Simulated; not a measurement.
# Charge state 0 of V_B in BP (F-43m), part 3 of 3

One charge state (0) of a vacancy in BP (F-43m), run in a cell of 64 host atoms with 1 B taken out.

Plane-wave PAW DFT, r2SCAN; relaxation and single points of a defect supercell.

So far. Step 3 (Single point on the relaxed structure): Under r2SCAN at the first k-point of a 2×2×2 shifted mesh, the highest filled state is spin up, spread over 14 of 63 atoms, and the lowest empty one, 0.28 eV above it, is spin down, spread over 6 of 63 atoms.

**4. One more run at this charge**

Level of this step: plane-wave PAW DFT, r2SCAN; relaxation of a defect supercell at fixed charge, one choice changed.

The first relaxation is repeated from another random start, with a change in its input.

The input, q0_M3.try0/input.yaml:

```yaml
crystal:
  lattice:
    - [9.07308355, 0.0, 0.0]
    - [0.0, 0.0, -9.07308355]
    - [0.0, 9.07308355, 0.0]
  atoms:
    - { symbol: B, position: [0.0, 0.0, 0.0] }
    - { symbol: B, position: [0.0, 0.25, 0.25] }
[... 5 atom lines left out ...]
    - { symbol: P, position: [0.375, 0.375, 0.375] }
[... 3 atom lines left out ...]
    - { symbol: B, position: [0.25, 0.25, 0.5] }
[... 6 atom lines left out ...]
    - { symbol: B, position: [0.25, 0.5, 0.25] }
[... 7 atom lines left out ...]
    - { symbol: B, position: [0.25, 0.5, 0.75] }
    - { symbol: B, position: [0.25, 0.75, 0.5] }
[... 2 atom lines left out ...]
    - { symbol: P, position: [0.375, 0.625, 0.625] }
[... 12 atom lines left out ...]
    - { symbol: B, position: [0.75, 0.25, 0.5] }
[... 1 atom line left out ...]
    - { symbol: P, position: [0.625, 0.375, 0.625] }
[... 3 atom lines left out ...]
    - { symbol: B, position: [0.5, 0.75, 0.25] }
    - { symbol: B, position: [0.75, 0.5, 0.25] }
[... 1 atom line left out ...]
    - { symbol: P, position: [0.625, 0.625, 0.375] }
[... 3 atom lines left out ...]
    - { symbol: B, position: [0.5, 0.75, 0.75] }
[... 5 atom lines left out ...]
    - { symbol: P, position: [0.875, 0.875, 0.875] }
  host:
    repeats: [2, 2, 2]
    atoms:
      - { symbol: B, position: [0.0, 0.0, 0.0] }
      - { symbol: B, position: [0.0, 0.5, 0.5] }
      # ... 6 more atoms of the perfect host
basis:
  ecutwfc: 500
  xc_grid: 2
hamiltonian:
  xc: r2scan
kpoints:
  mp_grid: { grid: [1, 1, 1] }
magnetization:
  spin_polarized: true
  initial_magnetization: 3
  spin_locking: { lock_magnetization: hard }
scf:
  occupations: { method: fermi_dirac, width: 0.01 }
  max_iter: 60
output:
  forces: true
  charged_corrections:
    epsilon: 9.31
    static_epsilon: 9.42
    defect_position: [0.5, 0.5, 0.5]
relax:
  f_tol: 0.01
  max_steps: 40
  random_displacement: { amplitude: 0.15, seed: 237 }
```

Command:

```console
$ dft run input.yaml --threads 4 --pin off --max-ram 9420MiB --backend cpu --events-out ev --progress --plain --runs-dir out
```

Numbers of over 12 decimals in the logs are rounded to 6 here.

The log of the run:

```text
[...]
Crystal: 63 atoms, lattice volume = 746.904 Å³
Basis set: ecut = 500 eV, 18949 PW (Γ), exchange–correlation on 144×144×144 points (8 copies of the dense FFT grid, shifted against one another)
Bands: 191, of which v1, the nominal top of the filled ones, is band 127 counted from 1 (126 counted from 0)
Symmetry: 1 space group operations
k-points: 1
[...]
Starting moments: Σ|m| = 3 μB on 63 of 63 sites
[...]
SCF iter   1: F=—  HF=-29166.126359 eV  |F-HF|=—  |Δ(HF+E_count)|=         —  Δρ=4.48e-2 (↑4.44e-2 ↓4.48e-2)  dr2=6.33e1  dr2_τ=1.77e0  dr2_m=1.43e-1  M=3.000 μB ∫|m|=3.005 μB  β_m=1.20  ethr=3.10e-3  ⟨swp⟩=8.0  Hψ=1947  notcnv=0  defer=48
[...]
SCF iter  12: F=-29152.742529 eV  HF=-29152.742529 eV  |F-HF|=1.40e-7  |Δ(HF+E_count)|=   8.25e-7  Δρ=4.65e-6 (↑4.65e-6 ↓4.48e-6)  dr2=4.73e-7  dr2_τ=1.44e-8  dr2_m=1.33e-8  M=3.000 μB ∫|m|=3.331 μB  ethr=9.03e-10  ⟨swp⟩=4.0  Hψ=903  notcnv=0
SCF 1 converged in 12 iterations: F = -29152.742529 eV  dr2 = 4.73e-7
[...]
relax step   1: F+E_penalty+E_count = -29152.74252908 eV  Δ(F+E_penalty+E_count) = +0.000e0 eV  max|allowed force component| = 5.370e0 eV/Å  Δτ_max = 0.0000 Å  (12 SCF iters, dr2 threshold 2.50e-6 eV, accepted)
[...]
relax step   2: F+E_penalty+E_count = -29163.97782221 eV  Δ(F+E_penalty+E_count) = -1.124e1 eV  max|allowed force component| = 2.805e0 eV/Å  Δτ_max = 0.1953 Å  (8 SCF iters, dr2 threshold 1.00e-4 eV, accepted)
[...]
relax step   5: F+E_penalty+E_count = -29167.17159276 eV  Δ(F+E_penalty+E_count) = -5.019e-8 eV  max|allowed force component| = 6.591e-3 eV/Å  Δτ_max = 0.0000 Å  (3 SCF iters, accepted)
NSCF: frozen V_eff on 1 k-points
[...]
SCF 6 converged in 2 iterations: F = -29167.171593 eV  dr2 = 9.20e-9
[...]
SCF converged after 2 iterations
[...]
Magnetization: 3.0000 μB (128.0000 up, 125.0000 down)
Absolute magnetization: 3.2598 μB (∫|ρ↑−ρ↓|, with the PAW one-centre terms)
[...]
Per-site moments (μB) at R_I (Å): [(0.010061, 0.811009), (0.00542187, 0.809840), (0.00542514, 0.809840), [... 60 left out ...]
Free energy (F): -29167.171593 eV
[...]
Internal energy: -29167.171593 eV  (E = F + TS)
E sigma→0 (E₀):  -29167.171593 eV
Fermi energy:    9.892932 (↑ 10.092940, ↓ 9.478344) eV
[...]
--- Forces (eV/Å), atoms counted from 1 ---
  atom   1  B      0.00075871     0.00046475    -0.00097009
  atom   2  B     -0.00056758    -0.00038184    -0.00143179
  [... 5 atoms left out ...]
  atom   8  P      0.00267934     0.00003970    -0.00605370
  [... 3 atoms left out ...]
  atom  12  B      0.00007491    -0.00177758     0.00077250
  [... 6 atoms left out ...]
  atom  19  B      0.00127071     0.00109586     0.00491865
  [... 7 atoms left out ...]
  atom  27  B      0.00198991     0.00120714    -0.00065038
  atom  28  B     -0.00261689     0.00085728    -0.00069393
  [... 2 atoms left out ...]
  atom  31  P      0.00345601    -0.00322371     0.00655962
  [... 12 atoms left out ...]
  atom  44  B     -0.00022542     0.00185532    -0.00078427
  [... 1 atom left out ...]
  atom  46  P     -0.00171088    -0.00333204    -0.00181051
  [... 3 atoms left out ...]
  atom  50  B      0.00060117     0.00055594     0.00113121
  [... 2 atoms left out ...]
  atom  53  P     -0.00161545     0.00112067     0.00223639
[...]
max |Σ_I F_I| component: 3.40e-3 eV/Å
--- Band table (eV) ---
[...]
--- Relaxed structure (5 steps of the walk, 5 accepted, 0 SCFs on fresh bases) ---
  F+E_penalty+E_count = -29167.17159276 eV   max|allowed force component| = 6.591e-3 eV/Å
  atoms:
    - { symbol: B, position: [-0.002004, 0.001162, -0.001250] }
    - { symbol: B, position: [-0.002006, 0.251293, 0.248894] }
[...]
- { symbol: P, position: [0.368356, 0.371514, 0.369151] }
[...]
- { symbol: B, position: [0.247764, 0.250945, 0.498898] }
[...]
- { symbol: B, position: [0.247774, 0.501304, 0.248535] }
[...]
- { symbol: B, position: [0.247749, 0.501061, 0.748975] }
    - { symbol: B, position: [0.247782, 0.751407, 0.498640] }
[...]
- { symbol: P, position: [0.368345, 0.630831, 0.628406] }
    [... 12 atoms left out ...]
    - { symbol: B, position: [0.748220, 0.250954, 0.498635] }
    [... 1 atom left out ...]
    - { symbol: P, position: [0.627616, 0.371536, 0.628394] }
    [... 3 atoms left out ...]
    - { symbol: B, position: [0.497884, 0.751391, 0.248544] }
    [... 2 atoms left out ...]
    - { symbol: P, position: [0.627611, 0.630783, 0.369166] }
    [... 10 atoms left out ...]
```

Run time: 83 s. Hardware: 4 threads of Arm Neoverse V1, shared host; peak memory 1.6 GiB.

The change under test: another random start. Keys that steer the run, such as step limits, occupations and the start, can differ too, as the input shows.

Step by step:

| step | energy less that of the first step (eV) | largest force component (eV/Å) |
| --- | --- | --- |
| 1 | 0.0000 | 5.3697 |
| 2 | -11.2353 | 2.8048 |
| 3 | -14.4264 | 0.0732 |
| 4 | -14.4291 | 0.0066 |
| 5 | -14.4291 | 0.0066 |

The atoms that moved most (Å, from the sites as typed, ahead of the random displacement, the mean shift of all atoms taken out):

| atom | dx | dy | dz | length |
| --- | --- | --- | --- | --- |
| P31 | -0.042 | 0.042 | -0.042 | 0.073 |
| P8 | -0.042 | -0.042 | 0.042 | 0.073 |
| P46 | 0.042 | 0.042 | 0.042 | 0.073 |
| P53 | 0.042 | -0.042 | -0.042 | 0.072 |
| P30 | -0.004 | 0.002 | -0.004 | 0.006 |
| P56 | 0.004 | -0.002 | -0.004 | 0.006 |
| P29 | -0.004 | 0.004 | -0.002 | 0.006 |
| P7 | -0.002 | -0.004 | 0.004 | 0.006 |

With the change (another random start) the relaxation ends 0.000 eV below the first, level with it.

From the caveats of place-levels on the r2SCAN run of this state at a 2×2×2 shifted mesh, each cut to its opening words:

- charge 0 (3 μB): flagged: stability check not made

The relaxation ends 229 meV an atom lower than the displaced start, with a largest force component of 0.0066 eV/Å.

**5. Outcome**

```
charge                                                                 : 0
total moment                                                           : 3.00 μB, locked in the input
energy gained in the first finished relaxation of this state as set up : 1.65 eV, from the randomly displaced start
largest displacement from the ideal sites                              : 0.07 Å
atoms nearest to the centre                                            : P 2.03, P 2.04, P 2.04, P 2.04, B 3.21, B 3.21, B 3.21, B 3.21, B 3.21, B 3.21, B 3.21, B 3.21, B 3.21, B 3.21 Å
highest filled state at the first k-point                              : spin up, spread over 14 of 63 atoms
lowest empty state at the first k-point                                : 0.28 eV above it, spin down, spread over 6 of 63 atoms
```

At charge 0 the cell relaxes by 1.65 eV from its start (a figure that depends in part on that start) in its first finished relaxation; after the last one (r2SCAN) atoms stand up to 0.07 Å from the ideal sites; at the first k-point the highest filled state is spread over 14 of 63 atoms and the lowest empty one lies 0.28 eV above it. place-levels (r2SCAN) holds charge 0 at 3 μB. The energy fell by 1.651 eV from the randomly displaced start; against the sites as typed, P8 ends farthest off, by 0.07 Å, once the mean shift is taken out. With the change (another random start) the relaxation ends 0.000 eV below the first, level with it. What this leaves open: r2SCAN makes the gap too small and tends to spread out bound carriers; force components of up to 0.15 eV/Å remain in a run at the final settings.

[Logs are printed without paths, hosts, clocks, repeated set-up lines and the standing remarks that a program may print on its own settings, such as how far it seeks lower states.]

[Hosts, paths, dates, database ids (printed as entryN), source tags and the programs' standing remarks are cut or masked in the printed files.]

[A defect's name tells the site on which it was built; relaxed atoms can leave that site.]

[For some hosts the program warned that the k-mesh of the response run may be too coarse for force constants and the static dielectric constant; such warnings are not shown here.]
